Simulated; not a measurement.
# Calculated records

### Glassy 43SiO2-23Al2O3-34BaO (mol %) (109 atoms): from LDA to hybrid functionals

The cell holds 109 atoms: 15 Si, 16 Al, 12 Ba and 66 O. Its edges and angles: a = 11.621 Å, b = 11.621 Å, c = 11.621 Å, α = 90.0°, β = 90.0°, γ = 90.0°. 109 atoms (15 Si, 16 Al, 12 Ba, 66 O) placed at random at 3.69 g/cm^3, melted at 4000 K for 10 ps at fixed volume with the Morse and Coulomb pair potential with partial charges (Pedone, Malavasi, Menziani, Cormack and Segre, J. Phys. Chem. B 110, 11780 (2006)). Quenched from 4000 K to 300 K at 50 K/ps and fixed volume, held 10 ps at zero pressure.

```yaml
method: Kohn-Sham DFT, PBE, PAW (set soft_2), plane waves (and 6 further levels or steps)
program: unnamed code
settings_of_one_run: cutoff 420 eV, 1×1×1 k-mesh, Fermi-Dirac occupations, smearing width 0.025 eV, threads 4, repeats 1×1×1, PAW set soft 2
cost: 7 runs, 28 min in all on 4 threads of Arm Neoverse V2, shared host (the runs of this entry)
notes: One k-point samples the zone, so gaps and level spacings can miss the band edges. Filled and empty levels are parted by 3.08 eV (at Γ alone); a semilocal functional tends to put such gaps too low. In a disordered cell it changes from sample to sample, and tail or defect levels can set it. The pressure of 6.0 GPa is that of one thermal frame, in which the classical model’s bond lengths enter as well as the volume, without the kinetic term. The levels lack spin–orbit coupling, which is large for the heavy elements here.
free_energy_per_atom: -1166.2574 eV/atom
pressure: 5.97 GPa
r_m_s_force_component: 1.35 eV/Å
spacing_of_highest_filled_and_lowest_empty_level: 3.081 eV
wall_time_of_the_7_dft_runs: 28 min
```

In order of size, the gap is 2.90 eV (LDA), 2.99 eV (PBEsol), 3.08 eV (PBE), 3.59 eV (r2SCAN), 4.57 eV (HSE06), 4.92 eV (B3LYP) and 5.32 eV (PBE0). Among the changes of functional, dispersion, potentials or spin set against this reference, functional B3LYP moves the forces most, by 173 meV/Å r.m.s. (13 %).

[Logs are printed without paths, hosts, clocks, repeated set-up lines and the standing remarks that a program may print on its own settings, such as how far it seeks lower states.]

[Hosts, paths, dates, database ids (printed as entryN), source tags and the programs' standing remarks are cut or masked in the printed files.]
